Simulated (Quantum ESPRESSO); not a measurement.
# NaF (Villiaumite): modes at Γ and the response to a field

Aim: the zone-centre modes of NaF (Villiaumite).

Main program and level: Quantum ESPRESSO 7.5; DFT LDA, scalar-relativistic, plane waves, PseudoDojo norm-conserving pseudopotentials.

The database entry behind the starting cell differs from later determinations by our own check (0.1 to 0.3 % short, probably kX units), so it need not match the best structure at ambient conditions.

## (1) The structure

Symmetry: Fm-3m, No. 225, cubic system. Conventional cell: a = 4.620 Å, b = 4.620 Å, c = 4.620 Å, α = 90.00°, β = 90.00°, γ = 90.00°. Na has 6 F at 2.31 Å nearest. Nearest to F lie 6 Na at 2.31 Å. Farther neighbours and most contacts between anions are not listed.

## (2) A probe with smearing

A cheap run with smearing and empty bands tells whether the crystal has a gap, which decides between fixed occupations and smearing later on.

probe.in

```
 &control
    calculation='scf',
    prefix='x',
    outdir='./tmp',
    pseudo_dir='./pseudo',
    tprnfor=.true.,
    tstress=.true.,
    verbosity='high',
 /
 &system
    ibrav=0,
    nat=2,
    ntyp=2,
    ecutwfc=88.0,
    occupations='smearing',
    smearing='gaussian',
    degauss=0.01,
 /
 &electrons
    conv_thr=1.0d-07,
    mixing_beta=0.7,
    electron_maxstep=100,
 /
ATOMIC_SPECIES
 Na     22.9898  Na.upf
 F      18.9984  F.upf
CELL_PARAMETERS angstrom
     0.000000000    2.310000000    2.310000000
     2.310000000    0.000000000    2.310000000
     2.310000000    2.310000000    0.000000000
ATOMIC_POSITIONS crystal
 Na     0.000000000   0.000000000   0.000000000
 F      0.500000000   0.500000000   0.500000000
K_POINTS automatic
 6 6 6 0 0 0
```

On the command line:

```
OMP_NUM_THREADS=1 mpirun -n 4 pw.x -nk 4 -in probe.in > probe.out
```

Planned after this: relaxation; self-consistent run for the response; linear response at Γ; modes with the sum rule; modes along a direction of q (1 0 0). Settings of the main run: cutoff 88 Ry, 8×8×8 k-mesh, fixed occupations, response threshold 1.00e-18, field response on, q point (0, 0, 0).

Q: Predict the highest mode moved by the LO-TO term.

At the LDA level the optical modes of NaF (Villiaumite) at the zone centre (no LO-TO term) lie at 276 cm⁻¹. Along the directions run, the highest mode that the macroscopic field moves lies at 428 cm⁻¹. Lattice motion raises the mean dielectric constant from 1.931 to 4.647.

| Item | Value |
| --- | --- |
| volume per atom | 11.4 Å³ |
| gap on the k-mesh | 6.48 eV |
| highest optical zone-centre mode (no LO-TO term) | 275.9 cm⁻¹ |
| highest mode moved by the LO-TO term | 428.1 cm⁻¹ |
| mean high-frequency dielectric constant | 1.93 |
| largest Born charge in size (third of the trace) | 0.999 e |
| mean static dielectric constant | 4.65 |
| imaginary optical modes at the zone centre (no q mesh in this session) | none |

The Born charge of F is -0.9984 e against a formal charge of -1, close to the ionic value. The Lyddane-Sachs-Teller relation holds: (ωLO/ωTO)² is 2.41 and ε₀/ε∞ is 2.41. Left out of this account: PBE with PseudoDojo NC, since it is gradient-corrected and no frozen-mode check or second program bears its response out; PBEsol with PseudoDojo NC, since it is gradient-corrected and no frozen-mode check or second program bears its response out. What is said of the levels holds for those shown. These are harmonic frequencies at zero temperature: anharmonic shifts and linewidths and thermal expansion are left out.

Measured cost of this study's runs, whether or not they are used above (LDA, NaF, 2 atoms), on shared hosts:

| program | run | k-mesh | cutoff | hardware | runs | wall time |
| --- | --- | --- | --- | --- | --- | --- |
| Quantum ESPRESSO's pw.x | SCF | 6×6×6 | 88 Ry | 4 MPI ranks of Intel Xeon Platinum 8259CL at 2.50GHz (Skylake/Cascade Lake) | 1 | 3.2 s |
| Quantum ESPRESSO's pw.x | cell relaxation | 8×8×8 | 106 Ry | 4 MPI ranks of Intel Xeon Platinum 8259CL at 2.50GHz (Skylake/Cascade Lake) | 1 | 32 s |
| Quantum ESPRESSO's pw.x | SCF | 8×8×8 | 88 Ry | 4 MPI ranks of Intel Xeon Platinum 8259CL at 2.50GHz (Skylake/Cascade Lake) | 1 | 4 s |
| Quantum ESPRESSO's ph.x | phonons by linear response | 8×8×8 | 88 Ry | 4 MPI ranks of Intel Xeon Platinum 8259CL at 2.50GHz (Skylake/Cascade Lake) | 1 | 47 s |
| Quantum ESPRESSO's dynmat.x | zone-centre modes, IR and Raman | 8×8×8 | 88 Ry | 1 thread of Intel Xeon Platinum 8259CL at 2.50GHz (Skylake/Cascade Lake) | 2 | 0.61 to 0.63 s each |

Each time is that of one step. Some steps read the files of earlier runs, which need not all be listed here.

[Host names and launcher messages were left out of these logs when they were recorded.]

[Logs are printed without paths, hosts, clocks, repeated set-up lines and the standing remarks that a program may print on its own settings, such as how far it seeks lower states.]

[Hosts, paths, dates, database ids (printed as entryN), source tags and the programs' standing remarks are cut or masked in the printed files.]
